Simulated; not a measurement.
**GdAl3: which magnetic order is lowest**

A self-consistent run ends on one state, which hangs on the start. Several orders of GdAl3 are therefore started and their energies compared.

Calculated with an electronic-structure code; PBEsol with U = 6 eV on Gd f; plane-wave spin-polarised DFT, collinear, default PAW files, self-consistent single point.

## 1. The structure

It takes space group P6_3/mmc (No. 194, hexagonal). The conventional cell has a = 6.326 Å, b = 6.326 Å, c = 4.589 Å, α = 90.00°, β = 90.00°, γ = 120.00°. Gd has 12 Al at 3.09 to 3.17 Å nearest. Nearest to Al lie 6 Al at 2.74 to 2.79 Å and 4 Gd at 3.09 to 3.17 Å. Farther neighbours are not listed.

## 2. Order 1, typed as ferro ++

The first start has every moment pointing the same way.

File input.yaml:

```yaml
crystal:
  lattice:
    - [6.3255974111, 0.0, 0.0]
    - [-3.1627987055, 5.4781280521, 0.0]
    - [0.0, 0.0, 4.58852631]
  atoms:
    - { symbol: Gd, position: [0.66666667, 0.33333333, 0.25], spin: 7.0 }
    - { symbol: Gd, position: [0.33333333, 0.66666667, 0.75], spin: 7.0 }
    - { symbol: Al, position: [0.85581384, 0.14418616, 0.75] }
    - { symbol: Al, position: [0.28837232, 0.14418616, 0.75] }
    - { symbol: Al, position: [0.85581384, 0.71162768, 0.75] }
    - { symbol: Al, position: [0.14418616, 0.85581384, 0.25] }
    - { symbol: Al, position: [0.71162768, 0.85581384, 0.25] }
    - { symbol: Al, position: [0.14418616, 0.28837232, 0.25] }
magnetization:
  spin_polarized: true
kpoints:
  mp_grid: { grid: [8, 8, 8] }
hamiltonian:
  xc: pbesol
  hubbard:
    sites: [{ species: Gd, l: f, u_eff: 6.0 }]
    projectors: ortho-atomic
scf:
  occupations: { method: fermi_dirac, width: 0.1 }
  lower_state_search: "off"
checkpoint:
  write: ground.run
  compress: false
  write_wavefunctions: false
  write_every: 100000
output:
  write_density: true
  write_potential: true
  elf: true
  volumetric_format: npy
```

Run with:

```
$ dft run input.yaml --threads 4 --pin off --max-ram 8192MiB --backend cpu --events-out ev --progress --plain --runs-dir out
```

Numbers of over 12 decimals in the logs are rounded to 6 here.

Output:

```text
Engine: dft, aarch64-unknown-linux-gnu
Pseudopotentials: kind: paw
Pseudopotential: Gd, paw, valence charge 18, recommended cutoff 420 eV (normal), Gd.paw
Pseudopotential: Al, paw, valence charge 3, recommended cutoff 420 eV (normal), Al.paw
Functional definition: PBEsol
  exchange = pbesol_x
  correlation = pbesol_c
Crystal: 8 atoms, lattice volume = 159.004 Å³
Basis set: ecut = 420 eV, 3087 PW (Γ)
Bands: 42, of which v1, the nominal top of the filled ones, is band 27 counted from 1 (26 counted from 0)
Symmetry: 24 space group operations
Space group: P63/mmc (ITA 194), of the structure as read, at distance tolerance 5.4e-5 Å
Magnetic group: BNS 194.263 (UNI 1493), of the structure as read, at distance tolerance 5.4e-5 Å
k-points: 50 of 512
Non-local potential: Gd, projectors of the file, l = 0: 3, l = 1: 2, l = 2: 2, l = 3: 3
Non-local potential: Al, projectors of the file, l = 0: 2, l = 1: 2, l = 2: 1
PAW form: soft (Blöchl's): semilocal exchange-correlation on the pseudo side does not see the compensation charge
PAW frozen core: Gd, regenerated for the run's functional, and the local potential with it (the file was generated under x = pbe(κ = 0.804, μ = 0.219515), c = pbe(β = 0.066725))
PAW frozen core: Al, regenerated for the run's functional, and the local potential with it (the file was generated under x = pbe(κ = 0.804, μ = 0.219515), c = pbe(β = 0.066725))
PAW one-centre angular grid: Gd, 590 points (default); XC on 64 Gauss nodes
PAW one-centre angular grid: Al, 110 points (default); XC on 64 Gauss nodes
Initial density: superposition of atomic densities (chi_scale 0.1, normalization cell)
Starting moments: Σ|m| = 14 μB on 2 of 8 sites
Initial wavefunctions: pseudopotential atomic-orbital guess
Functional: x = pbesol(κ = 0.804, μ = 0.123457), c = pbesol(β = 0.046)
SCF iter   1: F=—  HF=-21602.182662 eV  |F-HF|=—  |Δ(HF+E_count)|=         —  Δρ=1.95e-1 (↑1.49e-1 ↓1.95e-1)  dr2=4.70e0  dr2_m=4.29e1  M=14.750 μB ∫|m|=15.000 μB  β_m=1.00  ethr=3.10e-3  ⟨swp⟩=7.8  Hψ=18720  notcnv=0
preconditioner: auto → Kerker (q_TF=auto, 2.279 Å⁻¹)  [metal: Δε(μ)=0.034 eV  Ē_g=9.165 eV  σ=0.100 eV  W_gap=0.08  n_scr=26 (ndim 8)  ℏωp=19.5 eV  f_vac=0.000  D(μ)=2.24/eV (n_scr^D=8)]
spin=Collinear: Kerker preconditioning applied to the charge; magnetization (m = ρ↑ − ρ↓) channel mixes plain (no charge-response kernel on spin).
SCF iter   2: F=—  HF=-21594.262735 eV  |F-HF|=—  |Δ(HF+E_count)|=    7.92e0  Δρ=2.87e-2 (↑1.00e-2 ↓2.87e-2)  dr2=1.80e0  dr2_m=3.21e-1  M=14.402 μB ∫|m|=14.720 μB  β_m=0.30  ethr=3.10e-3  ⟨swp⟩=2.9  Hψ=10022  notcnv=0  defer=193
SCF iter   3: F=—  HF=-21600.953712 eV  |F-HF|=—  |Δ(HF+E_count)|=    6.69e0  Δρ=1.49e-2 (↑1.32e-2 ↓1.49e-2)  dr2=1.83e-1  dr2_m=2.53e-1  M=14.391 μB ∫|m|=14.713 μB  β_m=1.00  ethr=3.10e-3  ⟨swp⟩=3.5  Hψ=10918  notcnv=0  defer=148
SCF iter   4: F=—  HF=-21603.254905 eV  |F-HF|=—  |Δ(HF+E_count)|=    2.30e0  Δρ=2.22e-3 (↑2.22e-3 ↓1.36e-3)  dr2=1.22e-2  dr2_m=1.09e-3  M=14.308 μB ∫|m|=14.612 μB  β_m=0.30  ethr=3.39e-4  ⟨swp⟩=3.4  Hψ=10940  notcnv=0  defer=104
SCF iter   5: F=—  HF=-21604.915949 eV  |F-HF|=—  |Δ(HF+E_count)|=    1.66e0  Δρ=1.93e-3 (↑1.86e-3 ↓1.93e-3)  dr2=1.37e-2  dr2_m=9.93e-4  M=14.300 μB ∫|m|=14.590 μB  β_m=0.30  ethr=2.25e-5  ⟨swp⟩=2.3  Hψ=7829  notcnv=0  defer=88
Mixer restart at iter 5: flushing history
spin-set hold released at iteration 5 (site moments contracting): the magnetisation degrees of freedom join the quasi-Newton model from the next iteration; the mixer history was flushed
SCF iter   6: F=—  HF=-21605.716614 eV  |F-HF|=—  |Δ(HF+E_count)|=   8.01e-1  Δρ=2.22e-3 (↑1.55e-3 ↓2.22e-3)  dr2=1.35e-2  dr2_m=1.11e-3  M=14.294 μB ∫|m|=14.576 μB  β_m=0.65  ethr=2.25e-5  ⟨swp⟩=2.1  Hψ=7345  notcnv=0  defer=85
SCF iter   7: F=—  HF=-21606.505883 eV  |F-HF|=—  |Δ(HF+E_count)|=   7.89e-1  Δρ=1.60e-3 (↑1.60e-3 ↓6.35e-4)  dr2=1.39e-3  dr2_m=1.80e-3  M=14.277 μB ∫|m|=14.534 μB  β_m=0.58  ethr=2.25e-5  ⟨swp⟩=3.3  Hψ=10209  notcnv=0  defer=102
SCF iter   8: F=—  HF=-21606.503503 eV  |F-HF|=—  |Δ(HF+E_count)|=   2.38e-3  Δρ=5.27e-4 (↑3.63e-4 ↓5.27e-4)  dr2=5.49e-5  dr2_m=2.75e-4  M=14.281 μB ∫|m|=14.538 μB  β_m=0.68  ethr=2.57e-6  ⟨swp⟩=2.2  Hψ=8029  notcnv=0  defer=150
SCF iter   9: F=—  HF=-21606.503804 eV  |F-HF|=—  |Δ(HF+E_count)|=   3.01e-4  Δρ=1.85e-4 (↑1.85e-4 ↓1.59e-4)  dr2=2.74e-6  dr2_m=4.22e-5  M=14.281 μB ∫|m|=14.537 μB  β_m=0.84  ethr=1.02e-7  ⟨swp⟩=2.1  Hψ=6895  notcnv=0  defer=150
SCF iter  10: F=—  HF=-21606.503847 eV  |F-HF|=—  |Δ(HF+E_count)|=   4.35e-5  Δρ=1.59e-5 (↑1.59e-5 ↓1.04e-5)  dr2=6.09e-7  dr2_m=9.27e-8  M=14.282 μB ∫|m|=14.537 μB  β_m=0.92  ethr=5.08e-9  ⟨swp⟩=2.1  Hψ=6852  notcnv=0  defer=150
iter 11 met the thresholds in force, and the SCF goes on: an eigenvalue changes by 0.59 meV, over its tolerance of 0.50 meV (output.eigenvalues, Limitations)
SCF iter  11: F=-21606.503847 eV  HF=-21606.503847 eV  |F-HF|=7.55e-9  |Δ(HF+E_count)|=   3.92e-7  Δρ=1.76e-6 (↑6.82e-7 ↓1.76e-6)  dr2=1.03e-8  dr2_m=9.88e-10  M=14.282 μB ∫|m|=14.537 μB  β_m=0.96  ethr=1.85e-10  ⟨swp⟩=7.7  Hψ=18526  notcnv=0
SCF iter  12: F=-21606.503847 eV  HF=-21606.503847 eV  |F-HF|=1.04e-9  |Δ(HF+E_count)|=   1.90e-8  Δρ=4.51e-7 (↑3.60e-7 ↓4.51e-7)  dr2=1.03e-9  dr2_m=1.10e-10  M=14.282 μB ∫|m|=14.537 μB  ethr=1.91e-11  ⟨swp⟩=1.0  Hψ=11423  notcnv=0
SCF 1 converged in 12 iterations: F = -21606.503847 eV  dr2 = 1.03e-9
  greatest PAW one-centre occupation: 0.998 electrons in one spin orbital (limit 2), on the Gd atom at site 1 (counted from 0), in its partial waves of l = 0
SCF converged after 12 iterations
an eigenvalue changed by more than its tolerance at an iteration that met the thresholds in force, so the SCF went on 1 time: the last check found none over its tolerance
Magnetization: 14.2824 μB (34.1412 up, 19.8588 down)
Absolute magnetization: 14.5371 μB (∫|ρ↑−ρ↓|, with the PAW one-centre terms)
Spin contamination: 0.0737 ħ² per cell (⟨S²⟩ above its minimum at these occupations)
Per-site moments (μB) at R_I (Å): [(7.087526, 1.275303), (7.087526, 1.275303), (-0.014710, 1.128679), (-0.014710, 1.128679), (-0.014710, 1.128679), (-0.014710, 1.128679), (-0.014710, 1.128679), (-0.014710, 1.128679)]
Free energy (F): -21606.503847 eV
Harris-Foulkes:  -21606.503847 eV  (|F-HF|=1.04e-9)
Internal energy: -21606.416059 eV  (E = F + TS)
E sigma→0 (E₀):  -21606.459953 eV
Entropy (-TS):   -0.087788 eV (-10.974 meV/atom)
Fermi energy:    9.662618 eV
--- Per-component energies (eV) ---
  E_band       = -99.491389
  E_kinetic    = 950.296280
  E_local      = -5220.519576  (includes V_loc(G=0)·N_el)
  E_nonlocal   = 636.408846
  E_hartree    = 2243.323111
  E_xc         = -702.786923
  E_vxc        = -683.724270  (∫ρ·V_xc dr)
  E_hubbard    = 0.156434  (on-site DFT+U / exact-exchange correction)
  E_vhub       = -41.751020  (the Hubbard potential's part of the band-sum identity)
  E_paw        = -15417.426188  (= ΣΔE_a)
  E_vpaw       = -226.849480  (= ΣTr[D̂ρ^β])
  E_aug_tail   = -0.000014  (compensation charges beyond the density's cutoff)
  E_ewald      = -4097.305204
  E_core_change = 1.437176  (= ΣΔE_core)
  E_smearing   = -0.087788  (= −TS)
  E_closure    = -0.000000  (closes the sum)
  Σ components = -21606.503847   (vs F -21606.503847, Δ=0.00e0)
--- Band table (eV; the first three rows and the last of 100) ---
  k-point 0 ↑: bands = [... 23 lower, 4.0630, 4.0630, 5.4987, 5.9314, 6.7558, 6.7558, 6.8640, 8.1796, ... 11 higher]
  k-point 1 ↑: bands = [... 23 lower, 4.1511, 4.1511, 5.1776, 5.6409, 6.7198, 6.7198, 7.0421, 8.5829, ... 11 higher]
  k-point 2 ↑: bands = [... 23 lower, 3.9866, 4.4118, 4.4118, 6.0520, 6.5339, 6.5339, 7.4761, 7.8389, ... 11 higher]
  k-point 49 ↓: bands = [... 23 lower, 11.6548, 12.5004, 12.5004, 12.6356, 12.6356, 13.0147, 13.0147, 13.0296, ... 11 higher]
Occupation matrices written to <dir>
```

The job ended after 23 s (4 threads of Arm Neoverse V2, shared host; peak memory 0.92 GiB; 82 s of CPU time).

Site moment by atom:

```
atom  site moment (μB)
 Gd1              7.09
 Gd2              7.09
 Al3             -0.01
 Al4             -0.01
 Al5             -0.01
 Al6             -0.01
 Al7             -0.01
 Al8             -0.01
```

The run ends ferromagnetic, with moments up to 7.09 μB.

Spin density in the ab plane at fractional z = 0.250, with atoms of Gd and Al within 0.2 Å of it.

Ten even steps from '_' (0 e/Å³) to '@' (13 e/Å³), each cell a mean:
```
____________________________________
____________________________________
____________________________________
____________________________________
____________________________________
____________________________________
____________________________________
____________________________________
____________________________________
__________________________..________
______________________::++==..______
____________________..**@@++________
____________________::##**..________
____________________..::..__________
____________________________________
____________________________________
____________________________________
____________________________________
```
Columns run along a (6.3 Å), rows up along b (6.3 Å). Atoms in or near the plane, at fractional coordinates: Gd at (0.67, 0.33), Al at (0.14, 0.86), Al at (0.71, 0.86), Al at (0.14, 0.29).

Valence density in the ab plane at fractional z = 0.250, with atoms of Gd and Al within 0.2 Å of it. It is the smooth field of the valence electrons, not physical close to the nuclei.

Ten steps, logarithmic in the rise over the least value, from '_' (0 e/Å³) to '@' (12 e/Å³), each cell a mean:
```
......__......______......____......
....______....______....______......
..________....____....________......
..______....______....______........
..........________..................
........__________..................
....______________..................
________________________..........__
______........________..--==--::..__
__............______::==**##**==..__
................__::++##@@@@##==..__
....______........==##@@@@@@**--....
..________......::++%%@@@@##==::....
..______........::++##%%##++::......
................::==++++==::........
..................::::::............
................______..............
................______..............
```
Columns run along a (6.3 Å), rows up along b (6.3 Å). Atoms in or near the plane, at fractional coordinates: Gd at (0.67, 0.33), Al at (0.14, 0.86), Al at (0.71, 0.86), Al at (0.14, 0.29).

ELF in the ab plane at fractional z = 0.250, with atoms of Gd and Al within 0.2 Å of it. It is the smooth field of the valence electrons, not physical close to the nuclei.

Values, 10 rows by 16 columns, each cell a mean:
```
0.65 0.39 0.16 0.09 0.31 0.66 0.59 0.46 0.52 0.64 0.45 0.18 0.08 0.25 0.62 0.68
0.41 0.05 0.20 0.16 0.57 0.69 0.55 0.57 0.71 0.53 0.08 0.19 0.12 0.46 0.69 0.69
0.45 0.30 0.43 0.66 0.64 0.49 0.45 0.61 0.73 0.57 0.30 0.34 0.54 0.63 0.64 0.64
0.57 0.64 0.64 0.56 0.46 0.41 0.46 0.58 0.65 0.62 0.51 0.41 0.33 0.30 0.35 0.47
0.35 0.50 0.59 0.63 0.64 0.62 0.57 0.48 0.34 0.20 0.19 0.30 0.35 0.26 0.13 0.17
0.45 0.65 0.61 0.52 0.61 0.70 0.57 0.26 0.15 0.45 0.73 0.78 0.81 0.64 0.19 0.15
0.55 0.25 0.15 0.07 0.30 0.60 0.36 0.15 0.53 0.81 0.49 0.55 0.80 0.45 0.16 0.41
0.35 0.05 0.15 0.25 0.57 0.52 0.20 0.22 0.68 0.81 0.76 0.69 0.38 0.20 0.43 0.62
0.56 0.45 0.56 0.68 0.65 0.49 0.21 0.15 0.30 0.39 0.30 0.21 0.31 0.53 0.66 0.69
0.67 0.68 0.67 0.62 0.60 0.58 0.41 0.21 0.16 0.23 0.39 0.53 0.57 0.63 0.68 0.68
```
Columns run along a (6.3 Å), rows up along b (6.3 Å). Atoms in or near the plane, at fractional coordinates: Gd at (0.67, 0.33), Al at (0.14, 0.86), Al at (0.71, 0.86), Al at (0.14, 0.29).

## 3. Run 2 (antiferro +−)

Opposed moments come next; the k mesh has the same density, so that energies compare.

input.yaml: that of step 2 with these lines changed.

```diff
@@ -7,3 +7,3 @@
     - { symbol: Gd, position: [0.66666667, 0.33333333, 0.25], spin: 7.0 }
-    - { symbol: Gd, position: [0.33333333, 0.66666667, 0.75], spin: 7.0 }
+    - { symbol: Gd, position: [0.33333333, 0.66666667, 0.75], spin: -7.0 }
     - { symbol: Al, position: [0.85581384, 0.14418616, 0.75] }
@@ -31,6 +31 @@
   write_every: 100000
-output:
-  write_density: true
-  write_potential: true
-  elf: true
-  volumetric_format: npy
```

Output:

```text
[...]
Crystal: 8 atoms, lattice volume = 159.004 Å³
Basis set: ecut = 420 eV, 3087 PW (Γ)
Bands: 42, of which v1, the nominal top of the filled ones, is band 27 counted from 1 (26 counted from 0)
Symmetry: 12 space group operations
[...]
k-points: 50 of 512 (time reversal used)
[...]
Starting moments: Σ|m| = 14 μB on 2 of 8 sites
Starting magnetic order: antiferromagnet; an inversion exchanges its spin sublattices: spin-degenerate at every k-point
[...]
SCF iter   1: F=—  HF=-21602.358930 eV  |F-HF|=—  |Δ(HF+E_count)|=         —  Δρ=1.74e-1 (↑1.74e-1 ↓1.74e-1)  dr2=4.59e0  dr2_m=4.29e1  M=-0.000 μB ∫|m|=15.233 μB  β_m=1.00  ethr=3.10e-3  ⟨swp⟩=7.3  Hψ=20173  notcnv=0  defer=24
[...]
SCF iter  12: F=-21606.526157 eV  HF=-21606.526157 eV  |F-HF|=9.79e-10  |Δ(HF+E_count)|=   2.53e-8  Δρ=6.03e-7 (↑5.95e-7 ↓6.03e-7)  dr2=1.78e-9  dr2_m=3.39e-10  M=0.000 μB ∫|m|=14.743 μB  ethr=2.44e-11  ⟨swp⟩=1.0  Hψ=11368  notcnv=0
SCF 1 converged in 12 iterations: F = -21606.526157 eV  dr2 = 1.78e-9
[...]
SCF converged after 12 iterations
[...]
Magnetization: 0.0000 μB (27.0000 up, 27.0000 down)
Absolute magnetization: 14.7438 μB (∫|ρ↑−ρ↓|, with the PAW one-centre terms)
[...]
Per-site moments (μB) at R_I (Å): [(7.123177, 1.275303), (-7.123177, 1.275303), (0.00684712, 1.128679), (0.00684712, 1.128679), (0.00684712, 1.128679), (-0.00684712, 1.128679), (-0.00684712, 1.128679), (-0.00684712, 1.128679)]
Free energy (F): -21606.526157 eV
[...]
Internal energy: -21606.435682 eV  (E = F + TS)
E sigma→0 (E₀):  -21606.480920 eV
Entropy (-TS):   -0.090475 eV (-11.309 meV/atom)
Fermi energy:    9.656363 eV
[...]
Occupation matrices written to <dir>
```

Wall time 29 s (4 threads); peak memory 0.91 GiB; 1.9 min of CPU time.

Site moment by atom:

```csv
atom,site moment (μB)
Gd1,7.12
Gd2,-7.12
Al3,0.01
Al4,0.01
Al5,0.01
Al6,-0.01
Al7,-0.01
Al8,-0.01
```

The run ends antiferromagnetic, with moments up to 7.12 μB, 2.79 meV an atom below the first run in free energy.

## 4. Run 3 (antiferro q=(0,1/2,1/2) +−+−)

Wavevectors q are in fractions of the reciprocal vectors of the first cell as typed.

The cell is doubled to 16 atoms to hold this order.

input.yaml, the sections that differ from step 3:

```yaml
crystal:
  lattice:
    - [6.3255974111, 0.0, 0.0]
    - [-6.325597411, 10.9562561042, 0.0]
    - [-3.1627987055, 5.4781280521, 4.58852631]
  atoms:
    - { symbol: Gd, position: [0.66666667, 0.041666665, 0.25], spin: 7.0 }
    - { symbol: Gd, position: [0.66666667, 0.541666665, 0.25], spin: -7.0 }
    - { symbol: Gd, position: [0.33333333, 0.958333335, 0.75], spin: 7.0 }
    - { symbol: Gd, position: [0.33333333, 0.458333335, 0.75], spin: -7.0 }
    - { symbol: Al, position: [0.85581384, 0.69709308, 0.75] }
    - { symbol: Al, position: [0.85581384, 0.19709308, 0.75] }
    - { symbol: Al, position: [0.28837232, 0.69709308, 0.75] }
    - { symbol: Al, position: [0.28837232, 0.19709308, 0.75] }
    - { symbol: Al, position: [0.85581384, 0.98081384, 0.75] }
    - { symbol: Al, position: [0.85581384, 0.48081384, 0.75] }
    - { symbol: Al, position: [0.14418616, 0.30290692, 0.25] }
    - { symbol: Al, position: [0.14418616, 0.80290692, 0.25] }
    - { symbol: Al, position: [0.71162768, 0.30290692, 0.25] }
    - { symbol: Al, position: [0.71162768, 0.80290692, 0.25] }
    - { symbol: Al, position: [0.14418616, 0.01918616, 0.25] }
    - { symbol: Al, position: [0.14418616, 0.51918616, 0.25] }
kpoints:
  mp_grid: { grid: [8, 4, 8] }
# magnetization, hamiltonian, scf, checkpoint: as in step 3
```

Output:

```text
[...]
Crystal: 16 atoms, lattice volume = 318.007 Å³
Basis set: ecut = 420 eV, 6179 PW (Γ)
Bands: 84, of which v1, the nominal top of the filled ones, is band 54 counted from 1 (53 counted from 0)
Symmetry: 4 space group operations
[...]
k-points: 78 of 256
[...]
Starting moments: Σ|m| = 28 μB on 4 of 16 sites
[...]
Free energy (F): -43213.055975 eV
[...]
Internal energy: -43212.877265 eV  (E = F + TS)
E sigma→0 (E₀):  -43212.966620 eV
Entropy (-TS):   -0.178710 eV (-11.169 meV/atom)
Fermi energy:    9.657325 eV
[...]
Occupation matrices written to <dir>
[key lines of the parts left out:]
SCF converged after 12 iterations
Magnetization: 0.0000 μB (54.0000 up, 54.0000 down)
```

Wall time 69 s (4 threads); peak memory 3.6 GiB; 4.5 min of CPU time.

Site moment by atom:

```
atom  site moment (μB)
 Gd1              7.12
 Gd2             -7.12
 Gd3              7.12
 Gd4             -7.12
 Al5              0.00
 Al6              0.00
 Al7              0.00
 Al8              0.00
 Al9             -0.01
Al10              0.01
Al11              0.00
Al12              0.00
Al13              0.00
Al14              0.00
Al15             -0.01
Al16              0.01
```

The run ends antiferromagnetic, with moments up to 7.12 μB, 3.02 meV an atom below the first run in free energy.

[end of part 1 of 2]

[Logs and program files are shortened in this print: banners, set-up blocks, solver, clock and traceback lines can be left out without a mark of their own.]

[Logs are printed without paths, hosts, clocks, repeated set-up lines and the standing remarks that a program may print on its own settings, such as how far it seeks lower states.]

[Hosts, paths, dates, database ids (printed as entryN), source tags and the programs' standing remarks are cut or masked in the printed files.]

[Where a cell is said to come from a database of computed structures, the database is the Materials Project.]
